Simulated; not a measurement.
# Strain and the band edges of La2O3

Aim: how do the band edges of La2O3 move and split under small strains? The cell was relaxed beforehand at this level; its volume lies 2.4 % under that of the starting entry.

Calculated with an electronic-structure code; DFT PBEsol, scalar-relativistic, plane waves, PAW; PAW set soft_1.

## 1. Starting point

Symmetry: P-3m1, No. 164, trigonal system. The conventional cell has a = 3.906 Å, b = 3.906 Å, c = 6.041 Å, α = 90.00°, β = 90.00°, γ = 120.00°. La has 7 O at 2.35 to 2.70 Å nearest. Nearest to O lie 4 La at 2.35 to 2.42 Å. Nearest to O lie 6 La at 2.70 Å. Farther neighbours and most contacts between anions are not listed.

## 2. Tighter thresholds

The runs that follow take small differences, which need a base closer to rest than an ordinary relaxation gives.

Input file input.yaml:

```yaml
crystal:
  lattice:
    - [3.9061756403, 0.0, 0.0]
    - [-1.9530878202, 3.3828473361, 0.0]
    - [0.0, 0.0, 6.040668547]
  atoms:
    - { symbol: La, position: [0.6666666667, 0.3333333333, 0.7546432928] }
    - { symbol: La, position: [0.3333333333, 0.6666666667, 0.2453567072] }
    - { symbol: O, position: [0.6666666667, 0.3333333333, 0.3539397783] }
    - { symbol: O, position: [0.3333333333, 0.6666666667, 0.6460602217] }
    - { symbol: O, position: [0.0, 0.0, 0.0] }
kpoints:
  mp_grid: { grid: [6, 6, 4] }
hamiltonian:
  xc: pbesol
  pseudopotentials: { kind: paw, paw: { folder: soft_1 }, xc_functional: pbe }
scf:
  occupations: { method: fixed }
output:
  forces: true
  stress: true
  eigenvalues: true
basis:
  ecutwfc: 600.0
relax:
  adjacent_minimum: "off"
  f_tol: 0.001
  max_steps: 60
  cell: { stress_tol: 0.01 }
```

On the command line:

```console
dft run input.yaml --threads 4 --pin off --max-ram 16384MiB --backend cpu --events-out ev --progress --plain --runs-dir out
```

Numbers of over 12 decimals in the logs are rounded to 6 here.

The program printed:

```text
Engine: dft, aarch64-unknown-linux-gnu
Pseudopotentials: kind: paw
Pseudopotential: La, paw, valence charge 11, recommended cutoff 420 eV (normal), soft_1/La.paw
Pseudopotential: O, paw, valence charge 6, recommended cutoff 420 eV (normal), soft_1/O.paw
Functional definition: PBEsol
  exchange = pbesol_x
  correlation = pbesol_c
Crystal: 5 atoms, lattice volume = 79.821 Å³
[...]
cell:  # Å, volume = 79.8219 Å³
    - [3.906377, 2.886911616525539e-11, 0]
    - [-1.953189, 3.383022, 0]
    - [0, 0, 6.040084]
  atoms:
    - { symbol: La, position: [0.666667, 0.333333, 0.754644] }
    - { symbol: La, position: [0.333333, 0.666667, 0.245356] }
    - { symbol: O, position: [0.666667, 0.333333, 0.353953] }
    - { symbol: O, position: [0.333333, 0.666667, 0.646047] }
    - { symbol: O, position: [0, 0, 0] }
[key lines of the parts left out:]
SCF converged after 5 iterations
Free energy (F): -14015.136202 eV
Fermi energy:    9.817874 eV
P = ⅓ Tr σ = -0.0023 GPa (-0.023 kbar)
```

Run time: 7.2 s. Hardware: 4 threads of Arm Neoverse V2, shared host; peak memory 0.48 GiB; 27 s of CPU time.

Little changed from the start: no atom moved by 0.005 Å and no cell edge by 0.1 %.

Numbers from this step:

- free energy: -14015.1362 eV
- pressure: -0.002304 GPa
- energy per atom: -2803.0272 eV
- volume per atom: 15.96 Å³/atom
- VBM k: 0, -0.5, -0.5
- CBM k: 0.3333, 0.3333, 0
- gap on the ground-state mesh: 3.778 eV
- direct gap on the ground-state mesh: 3.860 eV

## 3. Effective masses

The curvature is taken from levels at small steps around each extremum, in 13 directions and at two step lengths.

Input file input.yaml:

```yaml
crystal:
  lattice:
    - [3.9063772219, 0.0, 0.0]
    - [-1.953188611, 3.3830219109, 0.0]
    - [0.0, 0.0, 6.0400844777]
  atoms:
    - { symbol: La, position: [0.6666666667, 0.3333333333, 0.7546440693] }
    - { symbol: La, position: [0.3333333333, 0.6666666667, 0.2453559307] }
    - { symbol: O, position: [0.6666666667, 0.3333333333, 0.3539532044] }
    - { symbol: O, position: [0.3333333333, 0.6666666667, 0.6460467956] }
    - { symbol: O, position: [0.0, 0.0, 0.0] }
kpoints:
  mp_grid: { grid: [6, 6, 4] }
hamiltonian:
  xc: pbesol
  pseudopotentials: { kind: paw, paw: { folder: soft_1 }, xc_functional: pbe }
scf:
  occupations: { method: gaussian, width: 0.01 }
  n_extra_bands: 11
output:
  eigenvalues: true
  eigenstates:
    kpoints:
      - [0.333333333, 0.333333333, 0.0]
      - [0.338307087, 0.330846456, 0.0]
      - [0.333333333, 0.337640731, 0.0]
      - [0.333333333, 0.333333333, 0.007690474]
      - [0.336850308, 0.334620636, 0.0]
      - [0.336850308, 0.328529056, 0.0]
      - [0.336850308, 0.331574846, 0.005437987]
      - [0.336850308, 0.331574846, -0.005437987]
      [... 257 more points cut here ...]
basis:
  ecutwfc: 600.0
checkpoint:
  read: start.run
  write: ck
  compress: false
  write_wavefunctions: false
  write_every: 100000
```

The program printed:

```text
Warning: checkpoint.read: basis.xc_grid differs: saved 2, current 1 (points along each axis for each point of the dense box; where the key is left out runs that use forces, runs that use the stress, dielectric runs by a finite field, finite-displacement phonons, runs of phonons.displacement_patterns under a GGA or a meta-GGA, phonons by method: dfpt, dielectric runs by the response, runs on support functions, runs on [...]
[...]
--- Band table (eV; the first three rows and the last of 24) ---
  k-point 0: bands = [... 16 lower, 8.0541, 9.3838, 9.3838, 9.6605, 14.0756, 14.3617, 14.3617, 15.0307, ... 7 higher]
  k-point 1: bands = [... 16 lower, 8.4562, 9.3438, 9.4364, 9.4364, 14.2368, 14.4447, 14.4447, 15.0589, ... 7 higher]
  k-point 2: bands = [... 16 lower, 8.7473, 8.9498, 9.4971, 9.4971, 14.5009, 14.5226, 14.5226, 14.8258, ... 7 higher]
  k-point 23: bands = [... 16 lower, 9.2267, 9.5269, 9.5269, 9.6045, 14.0241, 14.6581, 14.7719, 14.7719, ... 7 higher]
[key lines of the parts left out:]
SCF converged after 2 iterations
Free energy (F): -14015.136225 eV
Fermi energy:    11.706833 eV
```

It took 12 s on 4 threads; peak memory 0.74 GiB; 45 s of CPU time.

Numbers from this step:

- gap: 3.772 eV
- least direct gap at the extrema: 3.860 eV

Principal masses from central differences at 0.008 and 0.03 1/Å; none where several bands meet, where no mass tensor could be fitted or where the gap at the point is too small for a parabola. Band extrema:

```csv
band,point,k1,k2,k3,valleys in the zone,degeneracy,E - E_VBM (eV),direct gap there (eV),m1 (m_e),m2 (m_e),m3 (m_e),DOS mass of one valley (m_e),conductivity mass (m_e),non-parabolicity (1/eV)
conduction,K,0.3333,0.3333,0,2,1,3.772,3.86,1.32,1.35,1.35,1.34,1.34,-
conduction,M,0,-0.5,0,3,1,3.791,4.116,0.671,2.66,3.74,1.88,1.41,-
conduction,Γ,0,0,0,1,1,4.252,4.415,0.82,0.82,1.24,0.942,0.925,-
valence,"(0.25,0.25,-0.5)",0.2535,0.2535,-0.5,6,1,0,4.408,1.08,1.3,4.12,1.79,1.55,-
valence,L,0,-0.5,-0.5,3,1,-0.0058,4.4,1.02,2.62,3.94,2.19,1.86,-
```

The refined gap is 3.772 eV, 6 meV under the value on the ground-state mesh, which misses an extremum. Spin–orbit coupling is left out, and with these heavy atoms it can move the edges and change the masses.

## 4. Strained cell: uniform, +0.5 %

Uniform scaling of the cell gives the volume potentials and the stiffness against it.

The cell differs from the one that the last finished run ended in (a 3.906 → 3.926 Å, b 3.906 → 3.926 Å, c 6.040 → 6.070 Å).

Input file input.yaml:

```yaml
crystal:
  lattice:
    - [3.925909108, 0.0, 0.0]
    - [-1.962954554, 3.3999370205, 0.0]
    - [0.0, 0.0, 6.0702849001]
  atoms:
    - { symbol: La, position: [0.6666666667, 0.3333333333, 0.7546440693] }
    - { symbol: La, position: [0.3333333333, 0.6666666667, 0.2453559307] }
    - { symbol: O, position: [0.6666666667, 0.3333333333, 0.3539532044] }
    - { symbol: O, position: [0.3333333333, 0.6666666667, 0.6460467956] }
    - { symbol: O, position: [0.0, 0.0, 0.0] }
kpoints:
  mp_grid: { grid: [6, 6, 4] }
hamiltonian:
  xc: pbesol
  pseudopotentials: { kind: paw, paw: { folder: soft_1 }, xc_functional: pbe }
scf:
  occupations: { method: gaussian, width: 0.01 }
  n_extra_bands: 7
output:
  forces: true
  stress: true
  eigenvalues: true
  eigenstates:
    kpoints:
      - [0.333333333, 0.333333333, 0.0]
      - [0.5, 0.5, 0.0]
      - [0.0, 0.5, 0.0]
      - [0.5, 0.0, 0.0]
      - [0.0, 0.0, 0.0]
      - [0.493031723, 0.253484139, 0.5]
      - [-0.253484139, -0.253484139, 0.5]
      - [-0.253484139, -0.493031723, 0.5]
  write_potential: true
  volumetric_format: npy
basis:
  ecutwfc: 600.0
relax:
  adjacent_minimum: "off"
  f_tol: 0.002
  max_steps: 30
```

The program printed:

```text
[...]
--- Relaxed structure (5 steps of the walk, 4 accepted, 0 SCFs on fresh bases) ---
  F+E_penalty+E_count = -14015.12901311 eV   max|allowed force component| = 1.638e-4 eV/Å
  atoms:
    - { symbol: La, position: [0.666667, 0.333333, 0.753699] }
    - { symbol: La, position: [0.333333, 0.666667, 0.246301] }
    - { symbol: O, position: [0.666667, 0.333333, 0.354145] }
    - { symbol: O, position: [0.333333, 0.666667, 0.645855] }
    - { symbol: O, position: [0, 0, 0] }
[key lines of the parts left out:]
SCF converged after 4 iterations
Free energy (F): -14015.129013 eV
Fermi energy:    11.493891 eV
P = ⅓ Tr σ = -1.8871 GPa (-18.871 kbar)
```

The job ended after 9.7 s (4 threads; peak memory 0.47 GiB).

Relaxation path:

```csv
step,energy less that of the first step (eV),largest force component (eV/Å)
1,0.0000,0.1157
2,0.0052,0.3419
3,-0.0006,0.0127
4,-0.0006,0.0031
5,-0.0006,0.0002
```

Relaxation step 2 was tried and not accepted.

Forces are held to the 12 operations that the run works with; a distortion that breaks them can't arise in this run.

Final coordinates:

```xyz
5
Lattice="3.9259 0.0000 0.0000 -1.9630 3.3999 0.0000 0.0000 0.0000 6.0703" Properties=species:S:1:pos:R:3 pbc="T T T"
La    1.9630    1.1333    4.5752
La    0.0000    2.2666    1.4951
O     1.9630    1.1333    2.1498
O     0.0000    2.2666    3.9205
O     0.0000    0.0000    0.0000
```

From the run's Fermi level; bands 1 to 20 are filled. Levels at the listed points:

```csv
k1,k2,k3,band 18 (eV),band 19 (eV),band 20 (eV),band 21 (eV),band 22 (eV),band 23 (eV)
0.3333,0.3333,0,-2.736,-2.701,-1.991,1.874,2.824,2.824
0.5,0.5,0,-2.554,-2.303,-2.19,1.901,2.78,3.265
0,0.5,0,-2.554,-2.303,-2.19,1.901,2.78,3.265
0.5,0,0,-2.554,-2.303,-2.19,1.901,2.78,3.265
0,0,0,-2.289,-2.289,-2.022,2.321,2.647,2.647
0.493,0.2535,0.5,-2.469,-2.214,-1.881,2.489,2.781,2.882
-0.2535,-0.2535,0.5,-2.469,-2.214,-1.881,2.489,2.781,2.882
-0.2535,-0.493,0.5,-2.469,-2.214,-1.881,2.489,2.781,2.882
```

The pressure is -1.89 GPa.

## 5. Strained cell: uniform, -0.5 %

The same strain reversed: the difference of the two runs gives the linear term.

The cell differs from the one that the last finished run ended in (a 3.926 → 3.887 Å, b 3.926 → 3.887 Å, c 6.070 → 6.010 Å).

input.yaml, as its differences from that of step 4:

```diff
@@ -2,5 +2,5 @@
   lattice:
-    - [3.925909108, 0.0, 0.0]
-    - [-1.962954554, 3.3999370205, 0.0]
-    - [0.0, 0.0, 6.0702849001]
+    - [3.8868453358, 0.0, 0.0]
+    - [-1.9434226679, 3.3661068014, 0.0]
+    - [0.0, 0.0, 6.0098840553]
   atoms:
```

The program printed:

```text
[...]
Crystal: 5 atoms, lattice volume = 78.631 Å³
Basis set: ecut = 600 eV, 2659 PW (Γ), exchange–correlation on 64×64×100 points (8 copies of the dense FFT grid, shifted against one another)
Bands: 27, of which v1, the nominal top of the filled ones, is band 20 counted from 1 (19 counted from 0)
Symmetry: 12 space group operations
[...]
--- Relaxed structure (5 steps of the walk, 4 accepted, 0 SCFs on fresh bases) ---
  F+E_penalty+E_count = -14015.12879141 eV   max|allowed force component| = 1.676e-3 eV/Å
  atoms:
    - { symbol: La, position: [0.666667, 0.333333, 0.755557] }
    - { symbol: La, position: [0.333333, 0.666667, 0.244443] }
    - { symbol: O, position: [0.666667, 0.333333, 0.353862] }
    - { symbol: O, position: [0.333333, 0.666667, 0.646138] }
    - { symbol: O, position: [0, 0, 0.0] }
[key lines of the parts left out:]
SCF converged after 2 iterations
Free energy (F): -14015.128791 eV
Fermi energy:    11.924152 eV
P = ⅓ Tr σ = 2.0243 GPa (20.243 kbar)
```

Run time: 9.3 s. Hardware: 4 threads; peak memory 0.47 GiB.

Step by step:

```csv
step,energy less that of the first step (eV),largest force component (eV/Å)
1,0.0000,0.1212
2,0.0045,0.3254
3,-0.0006,0.0118
4,-0.0007,0.0017
5,-0.0007,0.0017
```

Relaxation step 2 was tried and not accepted.

Forces are held to the 12 operations that the run works with; a distortion that breaks them can't arise in this run.

The relaxed structure:

```
La O
1.0
     3.88685    0.00000    0.00000
    -1.94342    3.36611    0.00000
     0.00000    0.00000    6.00988
La O
2 3
Direct
  0.66667 0.33333 0.75556
  0.33333 0.66667 0.24444
  0.66667 0.33333 0.35386
  0.33333 0.66667 0.64614
  0.00000 0.00000 0.00000
```

From the run's Fermi level; bands 1 to 20 are filled. Levels at the listed points:

```csv
k1,k2,k3,band 18 (eV),band 19 (eV),band 20 (eV),band 21 (eV),band 22 (eV),band 23 (eV)
0.3333,0.3333,0,-2.803,-2.799,-1.95,1.904,2.875,2.875
0.5,0.5,0,-2.561,-2.314,-2.224,1.913,2.858,3.388
0,0.5,0,-2.561,-2.314,-2.224,1.913,2.858,3.388
0.5,0,0,-2.561,-2.314,-2.224,1.913,2.858,3.388
0,0,0,-2.357,-2.357,-2.071,2.415,2.661,2.661
0.493,0.2535,0.5,-2.506,-2.241,-1.883,2.559,2.835,2.961
-0.2535,-0.2535,0.5,-2.506,-2.241,-1.883,2.559,2.835,2.961
-0.2535,-0.493,0.5,-2.506,-2.241,-1.883,2.559,2.835,2.961
```

The pressure is 2.02 GPa.

## 6. Strained cell: along x, +0.5 %

A stretch along x gives the potentials and stresses for that axis.

The cell differs from the one that the last finished run ended in (a 3.887 → 3.926 Å, b 3.887 → 3.911 Å, c 6.010 → 6.040 Å).

input.yaml, as its differences from that of step 5:

```diff
@@ -2,5 +2,5 @@
   lattice:
-    - [3.8868453358, 0.0, 0.0]
-    - [-1.9434226679, 3.3661068014, 0.0]
-    - [0.0, 0.0, 6.0098840553]
+    - [3.925909108, 0.0, 0.0]
+    - [-1.962954554, 3.3830219109, 0.0]
+    - [0.0, 0.0, 6.0400844777]
   atoms:
```

The program printed:

```text
[...]
Crystal: 5 atoms, lattice volume = 80.221 Å³
Basis set: ecut = 600 eV, 2675 PW (Γ), exchange–correlation on 64×64×100 points (8 copies of the dense FFT grid, shifted against one another)
Bands: 27, of which v1, the nominal top of the filled ones, is band 20 counted from 1 (19 counted from 0)
Symmetry: 4 space group operations
[...]
--- Relaxed structure (4 steps of the walk, 3 accepted, 0 SCFs on fresh bases) ---
  F+E_penalty+E_count = -14015.13486666 eV   max|allowed force component| = 2.458e-4 eV/Å
  atoms:
    - { symbol: La, position: [0.667238, 0.334475, 0.754424] }
    - { symbol: La, position: [0.332762, 0.665525, 0.245576] }
    - { symbol: O, position: [0.666911, 0.333821, 0.353802] }
    - { symbol: O, position: [0.333089, 0.666179, 0.646198] }
    - { symbol: O, position: [0.0, 0.0, 0.0] }
[key lines of the parts left out:]
SCF converged after 6 iterations
Free energy (F): -14015.134867 eV
Fermi energy:    11.636138 eV
P = ⅓ Tr σ = -0.7129 GPa (-7.129 kbar)
```

Elapsed: 15 s, on 4 threads; peak memory 0.53 GiB.

Hardly anything moved in the relaxation; the energy changed by under 0.2 meV an atom.

From the run's Fermi level; bands 1 to 20 are filled. Levels at the listed points:

```csv
k1,k2,k3,band 18 (eV),band 19 (eV),band 20 (eV),band 21 (eV),band 22 (eV),band 23 (eV)
0.3333,0.3333,0,-2.754,-2.723,-1.985,1.879,2.838,2.842
0.5,0.5,0,-2.562,-2.311,-2.203,1.903,2.801,3.305
0,0.5,0,-2.553,-2.306,-2.191,1.914,2.808,3.299
0.5,0,0,-2.562,-2.311,-2.203,1.903,2.801,3.305
0,0,0,-2.311,-2.31,-2.038,2.352,2.627,2.655
0.493,0.2535,0.5,-2.484,-2.226,-1.892,2.499,2.799,2.908
-0.2535,-0.2535,0.5,-2.477,-2.221,-1.878,2.516,2.801,2.909
-0.2535,-0.493,0.5,-2.477,-2.221,-1.878,2.516,2.801,2.909
```

## 7. Strained cell: along x, -0.5 %

The same strain reversed: the difference of the two runs gives the linear term.

The cell differs from the one that the last finished run ended in (a 3.926 → 3.887 Å, b 3.911 → 3.902 Å, γ 120.1 → 119.9°).

input.yaml, as its differences from that of step 6:

```diff
@@ -2,4 +2,4 @@
   lattice:
-    - [3.925909108, 0.0, 0.0]
-    - [-1.962954554, 3.3830219109, 0.0]
+    - [3.8868453358, 0.0, 0.0]
+    - [-1.9434226679, 3.3830219109, 0.0]
     - [0.0, 0.0, 6.0400844777]
```

The program printed:

```text
[...]
Crystal: 5 atoms, lattice volume = 79.423 Å³
Basis set: ecut = 600 eV, 2659 PW (Γ), exchange–correlation on 64×64×100 points (8 copies of the dense FFT grid, shifted against one another)
Bands: 27, of which v1, the nominal top of the filled ones, is band 20 counted from 1 (19 counted from 0)
Symmetry: 4 space group operations
[...]
--- Relaxed structure (4 steps of the walk, 3 accepted, 0 SCFs on fresh bases) ---
  F+E_penalty+E_count = -14015.13484929 eV   max|allowed force component| = 2.391e-4 eV/Å
  atoms:
    - { symbol: La, position: [0.666107, 0.332213, 0.754854] }
    - { symbol: La, position: [0.333893, 0.667787, 0.245146] }
    - { symbol: O, position: [0.666413, 0.332826, 0.354120] }
    - { symbol: O, position: [0.333587, 0.667174, 0.645880] }
    - { symbol: O, position: [0, 0.0, 0.0] }
[key lines of the parts left out:]
SCF converged after 6 iterations
Free energy (F): -14015.134849 eV
Fermi energy:    11.778719 eV
P = ⅓ Tr σ = 0.7306 GPa (7.306 kbar)
```

Elapsed: 15 s, on 4 threads; peak memory 0.52 GiB; 59 s of CPU time.

Hardly anything moved in the relaxation; the energy changed by under 0.2 meV an atom.

From the run's Fermi level; bands 1 to 20 are filled. Levels at the listed points:

```csv
k1,k2,k3,band 18 (eV),band 19 (eV),band 20 (eV),band 21 (eV),band 22 (eV),band 23 (eV)
0.3333,0.3333,0,-2.78,-2.77,-1.958,1.899,2.858,2.862
0.5,0.5,0,-2.552,-2.309,-2.211,1.912,2.837,3.346
0,0.5,0,-2.563,-2.313,-2.226,1.901,2.829,3.353
0.5,0,0,-2.552,-2.309,-2.211,1.912,2.837,3.346
0,0,0,-2.336,-2.336,-2.055,2.384,2.654,2.683
0.493,0.2535,0.5,-2.491,-2.23,-1.874,2.55,2.818,2.936
-0.2535,-0.2535,0.5,-2.497,-2.235,-1.889,2.532,2.817,2.934
-0.2535,-0.493,0.5,-2.497,-2.235,-1.889,2.532,2.817,2.934
```

## 8. Strained cell: along z, +0.5 %

A stretch along z gives the potentials and stresses for that axis.

The cell differs from the one that the last finished run ended in (a 3.887 → 3.906 Å, c 6.040 → 6.070 Å; other edges change by under 0.2 %).

input.yaml, as its differences from that of step 7:

```diff
@@ -2,5 +2,5 @@
   lattice:
-    - [3.8868453358, 0.0, 0.0]
-    - [-1.9434226679, 3.3830219109, 0.0]
-    - [0.0, 0.0, 6.0400844777]
+    - [3.9063772219, 0.0, 0.0]
+    - [-1.953188611, 3.3830219109, 0.0]
+    - [0.0, 0.0, 6.0702849001]
   atoms:
```

The program printed:

```text
[...]
Crystal: 5 atoms, lattice volume = 80.221 Å³
Basis set: ecut = 600 eV, 2659 PW (Γ), exchange–correlation on 64×64×100 points (8 copies of the dense FFT grid, shifted against one another)
Bands: 27, of which v1, the nominal top of the filled ones, is band 20 counted from 1 (19 counted from 0)
Symmetry: 12 space group operations
[...]
--- Relaxed structure (5 steps of the walk, 4 accepted, 0 SCFs on fresh bases) ---
  F+E_penalty+E_count = -14015.13537050 eV   max|allowed force component| = 5.909e-5 eV/Å
  atoms:
    - { symbol: La, position: [0.666667, 0.333333, 0.754149] }
    - { symbol: La, position: [0.333333, 0.666667, 0.245851] }
    - { symbol: O, position: [0.666667, 0.333333, 0.354408] }
    - { symbol: O, position: [0.333333, 0.666667, 0.645592] }
    - { symbol: O, position: [0, 0, 0.0] }
[key lines of the parts left out:]
SCF converged after 5 iterations
Free energy (F): -14015.135370 eV
Fermi energy:    11.634638 eV
P = ⅓ Tr σ = -0.5070 GPa (-5.070 kbar)
```

Run time: 9.4 s. Hardware: 4 threads; peak memory 0.47 GiB; 35 s of CPU time.

From the run's Fermi level; bands 1 to 20 are filled. Levels at the listed points:

```csv
k1,k2,k3,band 18 (eV),band 19 (eV),band 20 (eV),band 21 (eV),band 22 (eV),band 23 (eV)
0.3333,0.3333,0,-2.765,-2.749,-1.966,1.894,2.845,2.845
0.5,0.5,0,-2.551,-2.304,-2.208,1.904,2.811,3.31
0,0.5,0,-2.551,-2.304,-2.208,1.904,2.811,3.31
0.5,0,0,-2.551,-2.304,-2.208,1.904,2.811,3.31
0,0,0,-2.314,-2.314,-2.038,2.353,2.675,2.675
0.493,0.2535,0.5,-2.484,-2.225,-1.883,2.517,2.799,2.909
-0.2535,-0.2535,0.5,-2.484,-2.225,-1.883,2.517,2.799,2.909
-0.2535,-0.493,0.5,-2.484,-2.225,-1.883,2.517,2.799,2.909
```

(Part 1 of 2 ends here.)

[Launcher and loader lines and one remark on files are left out of these logs.]

[Logs are printed without paths, hosts, clocks, repeated set-up lines and the standing remarks that a program may print on its own settings, such as how far it seeks lower states.]

[Hosts, paths, dates, database ids (printed as entryN), source tags and the programs' standing remarks are cut or masked in the printed files.]
